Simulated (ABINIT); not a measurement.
# A GW chain in ABINIT: GeS (Pnma), part 2 of 3

Wanted: ground state, empty states, screening and self-energy for GeS (Pnma).

ABINIT 10.8.3; PBE and many-body steps on it, plane waves. Known limits of the many-body steps: not at the basis limit; no spin-orbit coupling; coarse k mesh.

So far. Step 2 (Ground state): The gap is direct, at Γ.

**3. Bands along the symmetry lines**

Level of this step: DFT, PBE, plane waves, norm-conserving pseudopotentials (ABINIT).

The cheap functional maps the bands first; the places of the edges decide which points the dearer methods must see.

The input, run.abi:

```
acell 3*1.0 Angstrom
rprim 
  10.481000000000 0.000000000000 0.000000000000
  0.000000000000 3.646000000000 0.000000000000
  0.000000000000 0.000000000000 4.299000000000
ntypat 2
znucl 32 16
natom 8
typat 1 1 1 1 2 2 2 2
xred 
  0.122100000000 0.250000000000 0.127700000000
  0.377900000000 0.750000000000 0.627700000000
  0.622100000000 0.250000000000 0.372300000000
  0.877900000000 0.750000000000 0.872300000000
  0.849500000000 0.250000000000 0.502300000000
  0.650500000000 0.750000000000 0.002300000000
  0.349500000000 0.250000000000 0.997700000000
  0.150500000000 0.750000000000 0.497700000000
pp_dirpath "pseudos"
pseudos "Ge.upf, S.upf"
ecut 56
iscf -2
irdden 1
kptopt 0
nkpt 52
kpt 
  0.00000000 0.00000000 0.00000000
  0.12500000 0.00000000 0.00000000
  0.25000000 0.00000000 0.00000000
  0.37500000 0.00000000 0.00000000
  0.50000000 0.00000000 0.00000000
  0.50000000 0.12500000 0.00000000
  0.50000000 0.25000000 0.00000000
  0.50000000 0.37500000 0.00000000
  0.50000000 0.50000000 0.00000000
  0.37500000 0.50000000 0.00000000
  0.25000000 0.50000000 0.00000000
  0.12500000 0.50000000 0.00000000
  0.00000000 0.50000000 0.00000000
  0.00000000 0.37500000 0.00000000
  0.00000000 0.25000000 0.00000000
  0.00000000 0.12500000 0.00000000
  0.00000000 0.00000000 0.00000000
  0.00000000 0.00000000 0.12500000
  0.00000000 0.00000000 0.25000000
  0.00000000 0.00000000 0.37500000
  0.00000000 0.00000000 0.50000000
  0.12500000 0.00000000 0.50000000
  0.25000000 0.00000000 0.50000000
  0.37500000 0.00000000 0.50000000
  0.50000000 0.00000000 0.50000000
  0.50000000 0.12500000 0.50000000
  0.50000000 0.25000000 0.50000000
  0.50000000 0.37500000 0.50000000
  0.50000000 0.50000000 0.50000000
  0.37500000 0.50000000 0.50000000
  0.25000000 0.50000000 0.50000000
  0.12500000 0.50000000 0.50000000
  0.00000000 0.50000000 0.50000000
  0.00000000 0.37500000 0.50000000
  0.00000000 0.25000000 0.50000000
  0.00000000 0.12500000 0.50000000
  0.00000000 0.00000000 0.50000000
  0.50000000 0.00000000 0.00000000
  0.50000000 0.00000000 0.12500000
  0.50000000 0.00000000 0.25000000
  0.50000000 0.00000000 0.37500000
  0.50000000 0.00000000 0.50000000
  0.00000000 0.50000000 0.00000000
  0.00000000 0.50000000 0.12500000
  0.00000000 0.50000000 0.25000000
  0.00000000 0.50000000 0.37500000
  0.00000000 0.50000000 0.50000000
  0.50000000 0.50000000 0.00000000
  0.50000000 0.50000000 0.12500000
  0.50000000 0.50000000 0.25000000
  0.50000000 0.50000000 0.37500000
  0.50000000 0.50000000 0.50000000
istwfk *1
nband 63
nbdbuf 2
tolwfr 1e-08
nstep 40
prtwf 0
prtvol 0
indata_prefix "in"
outdata_prefix "out"
tmpdata_prefix "tmp"
```

Run with:

```
OMP_NUM_THREADS=1 mpirun -n 16 abinit run.abi > log
```

Numbers of over 12 decimals in the logs are rounded to 6 here.

Log:

```text
.Version 10.8.3 of ABINIT. v10.8.2 released Aug 2026.

 Symmetries : space group Pn m a (# 62); Bravais oP (primitive ortho.)
[... echo of the input left out ...]
== DATASET  1 ==================================================================
-   mpi_nproc: 16, omp_nthreads: 1 (-1 if OMP is not activated)

--- !DatasetInfo
iteration_state: {dtset: 1, }
dimensions: {natom: 8, nkpt: 52, mband: 63, nsppol: 1, nspinor: 1, nspden: 1, mpw: 22250, }
cutoff_energies: {ecut:  56.0, pawecutdg:  -1.0, }
electrons: {nelect:   1.12000000E+02, charge:   0.00000000E+00, occopt:   1.00000000E+00, tsmear:   1.00000000E-02, }

 Real(R)+Recip(G) space primitive vectors, cartesian coordinates (Bohr,Bohr^-1):
 R(1)= 19.8062195  0.0000000  0.0000000  G(1)=  0.0504892  0.0000000  0.0000000
 R(2)=  0.0000000  6.8899415  0.0000000  G(2)=  0.0000000  0.1451391  0.0000000
 R(3)=  0.0000000  0.0000000  8.1239326  G(3)=  0.0000000  0.0000000  0.1230931
 Unit cell volume ucvol=  1.1086218E+03 bohr^3
 Angles (23,13,12)=  9.00000000E+01  9.00000000E+01  9.00000000E+01 degrees

 getcut: wavevector=  0.0000  0.0000  0.0000  ngfft= 135  48  60
         ecut(hartree)=     56.000   => boxcut(ratio)=   2.00837

--- Pseudopotential description ------------------------------------------------
- Ge Generated using ONCVPSP code by D. R. Hamann
- 32.00000  22.00000  171031                  znucl, zion, pspdat
12 -101130 2 -1 1560                          pspcod,pspxc,lmax,lloc,mmax
     nproj     2     2     2
  pspatm : epsatm=   22.66992952
         --- l  ekb(1:nproj) -->
             0    4.432229   -1.788817
             1   -6.573700   -1.731423
             2  -11.325254   -4.034754
 pspatm: atomic psp has been read  and splines computed

- S Generated using ONCVPSP code by D. R. Hamann
- 16.00000   6.00000  220131                  znucl, zion, pspdat
12 -101130 2 -1 1148                          pspcod,pspxc,lmax,lloc,mmax
     nproj     2     2     2
  pspatm : epsatm=    9.04179067
         --- l  ekb(1:nproj) -->
[...]
pspatm: atomic psp has been read  and splines computed

--------------------------------------------------------------------------------

================================================================================
 prteigrs : about to open file out_EIG
 Non-SCF case, kpt    1 (  0.00000  0.00000  0.00000), residuals and eigenvalues=
  3.60E-09  3.95E-09  2.68E-09  2.77E-09  4.95E-09  4.25E-09  2.07E-09  5.59E-09
  9.75E-09  3.83E-09  4.63E-09  5.93E-09  6.23E-09  5.77E-09  5.40E-09  2.24E-09
  3.52E-09  3.13E-09  8.20E-09  7.42E-09  4.40E-09  6.19E-09  4.24E-09  8.38E-09
[...]
4.06E-09  6.71E-09  3.85E-09  4.17E-09  8.71E-09  6.00E-09  1.69E-07
 -5.8106E+00 -5.8106E+00 -5.8106E+00 -5.8106E+00 -3.8685E+00 -3.8685E+00
 -3.8685E+00 -3.8685E+00 -3.8682E+00 -3.8682E+00 -3.8682E+00 -3.8682E+00
[...]
--- !ResultsGS
iteration_state: {dtset: 1, }
comment   : Summary of ground state results
lattice_vectors:
- [ 19.8062195,   0.0000000,   0.0000000, ]
- [  0.0000000,   6.8899415,   0.0000000, ]
- [  0.0000000,   0.0000000,   8.1239326, ]
lattice_lengths: [  19.80622,    6.88994,    8.12393, ]
lattice_angles: [ 90.000,  90.000,  90.000, ] # degrees, (23, 13, 12)
lattice_volume:   1.1086218E+03
convergence: {deltae:  0.000E+00, res2:  0.000E+00, residm:  9.999E-09, diffor:  0.000E+00, }
etotal    :  -1.16267122E+03
entropy   :   0.00000000E+00
fermie    :   1.99365865E-01
cartesian_stress_tensor: null
pressure_GPa: null
xred      :
- [  1.2210E-01,   2.5000E-01,   1.2770E-01, Ge]
- [  3.7790E-01,   7.5000E-01,   6.2770E-01, Ge]
- [  6.2210E-01,   2.5000E-01,   3.7230E-01, Ge]
- [  8.7790E-01,   7.5000E-01,   8.7230E-01, Ge]
- [  8.4950E-01,   2.5000E-01,   5.0230E-01,  S]
- [  6.5050E-01,   7.5000E-01,   2.3000E-03,  S]
- [  3.4950E-01,   2.5000E-01,   9.9770E-01,  S]
- [  1.5050E-01,   7.5000E-01,   4.9770E-01,  S]
cartesian_forces: null
force_length_stats: {min: null, max: null, mean: null, }

 Integrated electronic density in atomic spheres:
 ------------------------------------------------
 Atom  Sphere_radius  Integrated_density
[...]
================================================================================

 ----iterations are completed or convergence reached----

 Mean square residual over all n,k,spin=   54.494E-10; max=  99.994E-10
 reduced coordinates (array xred) for    8 atoms
[...]
0.349500000000      0.250000000000      0.997700000000
       0.150500000000      0.750000000000      0.497700000000

 cartesian coordinates (angstrom) at end:
    1      1.279730     0.911500     0.548982
    2      3.960770     2.734500     2.698482
    3      6.520230     0.911500     1.600518
[...]
7      3.663110     0.911500     4.289112
    8      1.577390     2.734500     2.139612
 length scales=  1.889726125908  1.889726125908  1.889726125908 bohr
              =  1.000000000000  1.000000000000  1.000000000000 angstroms
 prteigrs : about to open file out_EIG
 Eigenvalues (hartree) for nkpt=  52  k points:
 kpt#   1, nband= 63, wtk=  1.00000, kpt=  0.0000  0.0000  0.0000 (reduced coord)
[...]
kpt#   2, nband= 63, wtk=  1.00000, kpt=  0.1250  0.0000  0.0000 (reduced coord)
[...]
kpt#   3, nband= 63, wtk=  1.00000, kpt=  0.2500  0.0000  0.0000 (reduced coord)
[...]
kpt#  51, nband= 63, wtk=  1.00000, kpt=  0.5000  0.5000  0.3750 (reduced coord)
[...]
0.30745    0.30745    0.30745    0.30745    0.35811    0.35811    0.35811
 kpt#  52, nband= 63, wtk=  1.00000, kpt=  0.5000  0.5000  0.5000 (reduced coord)
[...]
-0.09516   -0.09516   -0.09516   -0.09516    0.02453    0.02453    0.02453    0.02453
   0.04652    0.04652    0.04652    0.04652    0.14662    0.14662    0.14662    0.14662
   0.30395    0.30395    0.30395    0.30395    0.37868    0.37868    0.37868

== END DATASET(S) ==============================================================
================================================================================

 -outvars: echo values of variables after computation  --------
            nband          63
             nkpt          52
          spgroup          62
 [... the other variables as echoed above ...]

 Calculation completed.
```

Elapsed: 7.6 min, on 16 MPI ranks of Arm Neoverse N1, shared host; peak memory 2.9 GiB.

Numbers from this step:

* gap: 1.130 eV
* k of the valence top: 0, 0, 0
* k of the conduction bottom: 0, 0, 0
* least direct gap: 1.130 eV

The gap is 1.130 eV, as in the run before at this level.

Electronic bands along the path, in eV, zero at the top of the highest filled band:

| point | band 53 | band 54 | band 55 | band 56 | band 57 | band 58 | band 59 | band 60 |
| --- | --- | --- | --- | --- | --- | --- | --- | --- |
| Γ | -1.66 | -0.85 | -0.84 | 0.00 | 1.13 | 2.58 | 2.79 | 3.06 |
| halfway | -1.73 | -1.43 | -0.68 | -0.09 | 1.78 | 2.48 | 2.63 | 2.94 |
| X | -1.90 | -1.90 | -0.36 | -0.36 | 2.42 | 2.42 | 2.63 | 2.63 |
| halfway | -1.72 | -1.72 | -0.44 | -0.44 | 1.87 | 1.87 | 2.94 | 2.94 |
| S | -1.48 | -1.48 | -1.48 | -1.48 | 1.84 | 1.84 | 1.84 | 1.84 |
| halfway | -1.48 | -1.48 | -1.29 | -1.29 | 1.68 | 1.68 | 1.72 | 1.72 |
| Y | -1.45 | -1.45 | -1.11 | -1.11 | 1.56 | 1.56 | 1.60 | 1.60 |
| halfway | -1.86 | -0.80 | -0.59 | -0.34 | 1.55 | 1.59 | 2.36 | 2.99 |
| Γ | -1.66 | -0.85 | -0.84 | 0.00 | 1.13 | 2.58 | 2.79 | 3.06 |
| halfway | -1.62 | -1.04 | -0.26 | -0.08 | 1.53 | 1.90 | 2.46 | 2.80 |
| Z | -0.95 | -0.95 | -0.18 | -0.18 | 1.74 | 1.74 | 2.61 | 2.61 |
| halfway | -0.81 | -0.81 | -0.20 | -0.20 | 1.72 | 1.72 | 2.52 | 2.52 |
| U | -0.73 | -0.73 | -0.21 | -0.21 | 1.72 | 1.72 | 2.47 | 2.47 |
| halfway | -1.48 | -1.48 | -1.16 | -1.16 | 3.00 | 3.00 | 3.67 | 3.67 |
| R | -1.44 | -1.44 | -1.44 | -1.44 | 2.85 | 2.85 | 2.85 | 2.85 |
| halfway | -1.87 | -1.87 | -1.32 | -1.32 | 2.94 | 2.94 | 3.13 | 3.13 |
| T | -2.17 | -2.17 | -1.38 | -1.38 | 3.16 | 3.16 | 3.33 | 3.33 |
| halfway | -1.51 | -1.51 | -0.67 | -0.67 | 2.08 | 2.08 | 3.59 | 3.59 |
| Z | -0.95 | -0.95 | -0.18 | -0.18 | 1.74 | 1.74 | 2.61 | 2.61 |
| jump to X | -1.90 | -1.90 | -0.36 | -0.36 | 2.42 | 2.42 | 2.63 | 2.63 |
| halfway | -1.17 | -1.17 | -0.62 | -0.62 | 2.25 | 2.25 | 2.69 | 2.69 |
| U | -0.73 | -0.73 | -0.21 | -0.21 | 1.72 | 1.72 | 2.47 | 2.47 |
| jump to Y | -1.45 | -1.45 | -1.11 | -1.11 | 1.56 | 1.56 | 1.60 | 1.60 |
| halfway | -2.10 | -2.10 | -0.89 | -0.89 | 1.71 | 1.71 | 3.12 | 3.12 |
| T | -2.17 | -2.17 | -1.38 | -1.38 | 3.16 | 3.16 | 3.33 | 3.33 |
| jump to S | -1.48 | -1.48 | -1.48 | -1.48 | 1.84 | 1.84 | 1.84 | 1.84 |

**4. Empty states on the mesh, 1×4×4 mesh, 180 bands**

The sums over transitions need many empty states on a uniform mesh; this step solves for them.

The input, run.abi:

```
acell 3*1.0 Angstrom
rprim 
  10.481000000000 0.000000000000 0.000000000000
  0.000000000000 3.646000000000 0.000000000000
  0.000000000000 0.000000000000 4.299000000000
ntypat 2
znucl 32 16
natom 8
typat 1 1 1 1 2 2 2 2
xred 
  0.122100000000 0.250000000000 0.127700000000
  0.377900000000 0.750000000000 0.627700000000
  0.622100000000 0.250000000000 0.372300000000
  0.877900000000 0.750000000000 0.872300000000
  0.849500000000 0.250000000000 0.502300000000
  0.650500000000 0.750000000000 0.002300000000
  0.349500000000 0.250000000000 0.997700000000
  0.150500000000 0.750000000000 0.497700000000
pp_dirpath "pseudos"
pseudos "Ge.upf, S.upf"
ecut 56
ngkpt 1 4 4
nshiftk 1
shiftk 0 0 0
kptopt 1
chksymbreak 0
iscf -2
irdden 1
istwfk *1
nband 180
nbdbuf 16
tolwfr 1e-09
nstep 60
prtvol 0
indata_prefix "in"
outdata_prefix "out"
tmpdata_prefix "tmp"
```

Run with:

```
OMP_NUM_THREADS=1 mpirun -n 9 abinit run.abi > log
```

Log:

```text
.Version 10.8.3 of ABINIT. v10.8.2 released Aug 2026.

 Symmetries : space group Pn m a (# 62); Bravais oP (primitive ortho.)
[... echo of the input left out ...]
== DATASET  1 ==================================================================
-   mpi_nproc: 9, omp_nthreads: 1 (-1 if OMP is not activated)

--- !DatasetInfo
iteration_state: {dtset: 1, }
dimensions: {natom: 8, nkpt: 9, mband: 180, nsppol: 1, nspinor: 1, nspden: 1, mpw: 22228, }
cutoff_energies: {ecut:  56.0, pawecutdg:  -1.0, }
electrons: {nelect:   1.12000000E+02, charge:   0.00000000E+00, occopt:   1.00000000E+00, tsmear:   1.00000000E-02, }

 Real(R)+Recip(G) space primitive vectors, cartesian coordinates (Bohr,Bohr^-1):
 R(1)= 19.8062195  0.0000000  0.0000000  G(1)=  0.0504892  0.0000000  0.0000000
 R(2)=  0.0000000  6.8899415  0.0000000  G(2)=  0.0000000  0.1451391  0.0000000
 R(3)=  0.0000000  0.0000000  8.1239326  G(3)=  0.0000000  0.0000000  0.1230931
 Unit cell volume ucvol=  1.1086218E+03 bohr^3
 Angles (23,13,12)=  9.00000000E+01  9.00000000E+01  9.00000000E+01 degrees

 getcut: wavevector=  0.0000  0.0000  0.0000  ngfft= 135  48  60
         ecut(hartree)=     56.000   => boxcut(ratio)=   2.00837

--- Pseudopotential description ------------------------------------------------
- Ge Generated using ONCVPSP code by D. R. Hamann
- 32.00000  22.00000  171031                  znucl, zion, pspdat
12 -101130 2 -1 1560                          pspcod,pspxc,lmax,lloc,mmax
     nproj     2     2     2
  pspatm : epsatm=   22.66992952
         --- l  ekb(1:nproj) -->
             0    4.432229   -1.788817
             1   -6.573700   -1.731423
             2  -11.325254   -4.034754
 pspatm: atomic psp has been read  and splines computed

- S Generated using ONCVPSP code by D. R. Hamann
- 16.00000   6.00000  220131                  znucl, zion, pspdat
12 -101130 2 -1 1148                          pspcod,pspxc,lmax,lloc,mmax
     nproj     2     2     2
  pspatm : epsatm=    9.04179067
         --- l  ekb(1:nproj) -->
[...]
pspatm: atomic psp has been read  and splines computed

--------------------------------------------------------------------------------

================================================================================
 prteigrs : about to open file out_EIG
 Non-SCF case, kpt    1 (  0.00000  0.00000  0.00000), residuals and eigenvalues=
  5.45E-10  4.34E-10  5.90E-10  5.61E-10  2.14E-10  1.98E-10  2.38E-10  2.14E-10
  2.28E-10  2.51E-10  1.86E-10  2.03E-10  1.92E-10  2.19E-10  2.74E-10  2.24E-10
  7.63E-10  9.93E-10  8.76E-10  7.30E-10  7.74E-10  7.64E-10  7.53E-10  1.86E-10
[...]
3.30E-04  2.28E-04  3.00E-04  1.32E-03
 -5.8106E+00 -5.8106E+00 -5.8106E+00 -5.8106E+00 -3.8685E+00 -3.8685E+00
 -3.8685E+00 -3.8685E+00 -3.8682E+00 -3.8682E+00 -3.8682E+00 -3.8682E+00
 -3.8665E+00 -3.8665E+00 -3.8665E+00 -3.8665E+00 -6.9849E-01 -6.9837E-01
[...]
1.5974E+00  1.6148E+00  1.6164E+00  1.6325E+00  1.6747E+00  1.6795E+00
  1.6802E+00  1.6822E+00  1.6845E+00  1.6892E+00  1.7009E+00  1.7020E+00
 prteigrs : prtvol=0 or 1, do not print more k-points.

--- !ResultsGS
iteration_state: {dtset: 1, }
comment   : Summary of ground state results
lattice_vectors:
- [ 19.8062195,   0.0000000,   0.0000000, ]
- [  0.0000000,   6.8899415,   0.0000000, ]
- [  0.0000000,   0.0000000,   8.1239326, ]
lattice_lengths: [  19.80622,    6.88994,    8.12393, ]
lattice_angles: [ 90.000,  90.000,  90.000, ] # degrees, (23, 13, 12)
lattice_volume:   1.1086218E+03
convergence: {deltae:  0.000E+00, res2:  0.000E+00, residm:  9.984E-10, diffor:  0.000E+00, }
etotal    :  -1.16267122E+03
entropy   :   0.00000000E+00
fermie    :   1.99365865E-01
cartesian_stress_tensor: null
pressure_GPa: null
xred      :
- [  1.2210E-01,   2.5000E-01,   1.2770E-01, Ge]
- [  3.7790E-01,   7.5000E-01,   6.2770E-01, Ge]
- [  6.2210E-01,   2.5000E-01,   3.7230E-01, Ge]
- [  8.7790E-01,   7.5000E-01,   8.7230E-01, Ge]
- [  8.4950E-01,   2.5000E-01,   5.0230E-01,  S]
- [  6.5050E-01,   7.5000E-01,   2.3000E-03,  S]
- [  3.4950E-01,   2.5000E-01,   9.9770E-01,  S]
- [  1.5050E-01,   7.5000E-01,   4.9770E-01,  S]
cartesian_forces: null
force_length_stats: {min: null, max: null, mean: null, }

 Integrated electronic density in atomic spheres:
 ------------------------------------------------
 Atom  Sphere_radius  Integrated_density
[...]
================================================================================

 ----iterations are completed or convergence reached----

 Mean square residual over all n,k,spin=   47.574E-11; max=  99.845E-11
 reduced coordinates (array xred) for    8 atoms
[...]
0.349500000000      0.250000000000      0.997700000000
       0.150500000000      0.750000000000      0.497700000000

 cartesian coordinates (angstrom) at end:
    1      1.279730     0.911500     0.548982
    2      3.960770     2.734500     2.698482
[...]
8      1.577390     2.734500     2.139612
 length scales=  1.889726125908  1.889726125908  1.889726125908 bohr
              =  1.000000000000  1.000000000000  1.000000000000 angstroms
 prteigrs : about to open file out_EIG
 Eigenvalues (hartree) for nkpt=   9  k points:
 kpt#   1, nband=180, wtk=  0.06250, kpt=  0.0000  0.0000  0.0000 (reduced coord)
[...]
1.49477    1.50165    1.50363    1.52438    1.52861    1.54982    1.56312    1.58197
   1.59738    1.61478    1.61640    1.63252    1.67473    1.67949    1.68023    1.68223
   1.68448    1.68920    1.70086    1.70205
 prteigrs : prtvol=0 or 1, do not print more k-points.

== END DATASET(S) ==============================================================
================================================================================

 -outvars: echo values of variables after computation  --------
            nband         180
             nkpt           9
          spgroup          62
 [... the other variables as echoed above ...]

 Calculation completed.
```

Wall time 7.1 min (9 MPI ranks); peak memory 1.6 GiB; 64 min of CPU time.

Numbers from this step:

```yaml
gap: 1.130 eV
k_of_the_valence_top: 0, 0, 0
k_of_the_conduction_bottom: 0, 0, 0
least_direct_gap: 1.130 eV
k_points_computed: 9
lowest_point_of_the_top_converged_band_above_the_valence_top: 34.99 eV
```

On this mesh the gap is 1.130 eV.

[end of part 2 of 3]

[Paths, hosts, dates, memory and timing lines, banners, echoed tables and standing remarks are left out of the program output.]

[Logs are printed without paths, hosts, clocks, repeated set-up lines and the standing remarks that a program may print on its own settings, such as how far it seeks lower states.]

[Runs of the session that timed out or met a known fault of the program may be left out.]

[Hosts, paths, dates, database ids (printed as entryN), source tags and the programs' standing remarks are cut or masked in the printed files.]

[G0W0 gaps are taken among the corrected bands and points alone; a level outside them can change the order at an edge.]

[Where the unnamed code stands beside ABINIT at settings called matched, ABINIT's density can come from a denser mesh and the files from another edition; pairs whose starting gaps differed by over 0.03 eV were left out, so agreement reads better than it is.]
